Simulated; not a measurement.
Rows from a G0W0 calculation on ZnIn2S4 (Fd-3m) (G0W0 on LDA, plane waves, PAW; 4×4×4 mesh, 777 empty bands, screening to 110 eV, hard PAW files), in eV. Spin-orbit coupling is left out.

```tsv
row	k	band	start	Σx	Σc at the solution	Vxc
A	(0.000, 0.250, -0.250)	v1	7.459	-19.453	2.094	-16.968
B	(0.000, 0.250, -0.250)	c2	10.180	-10.629	-3.894	-15.168
C	Γ	v1	7.353	-18.770	2.105	-16.266
D	(0.000, 0.250, -0.250)	c1	10.022	-10.092	-3.862	-14.581
E	Γ	c1	8.572	-11.579	-3.615	-15.887
F	Γ	c2	8.989	-10.068	-3.409	-13.996
```

**Question.** Give the quasiparticle energies and the shift of each level.

The quasiparticle equation reads E = start + Σx + Σc(E) − Vxc.

```tsv
row	E (eV)	shift (eV)
A	7.067	−0.391
B	10.825	+0.646
C	6.954	−0.400
D	10.649	+0.626
E	9.266	+0.694
F	9.508	+0.519
```

The gap over the computed points goes from 1.11 eV to 2.20 eV.

Limits: not at the basis limit; no spin-orbit coupling.

Cost of the run (G0W0, LDA, ZnIn2S4, 14 atoms, k-mesh 4×4×4, cutoff 710 eV, 777 empty bands, screening cutoff 110 eV, contour deformation): 37 s of wall time on 1 × NVIDIA GB200 (shared by up to 2 runs) with 16 threads of Arm Neoverse V2, shared host.

[Paths, hosts, dates, memory and timing lines, banners, echoed tables and standing remarks are left out of the program output.]

[Logs are printed without paths, hosts, clocks, repeated set-up lines and the standing remarks that a program may print on its own settings, such as how far it seeks lower states.]

[Runs of the session that timed out or met a known fault of the program may be left out.]

[Cells called generated may have been cut or substituted from an entry of the Crystallography Open Database or the Materials Project.]

[Hosts, paths, dates, database ids (printed as entryN), source tags and the programs' standing remarks are cut or masked in the printed files.]
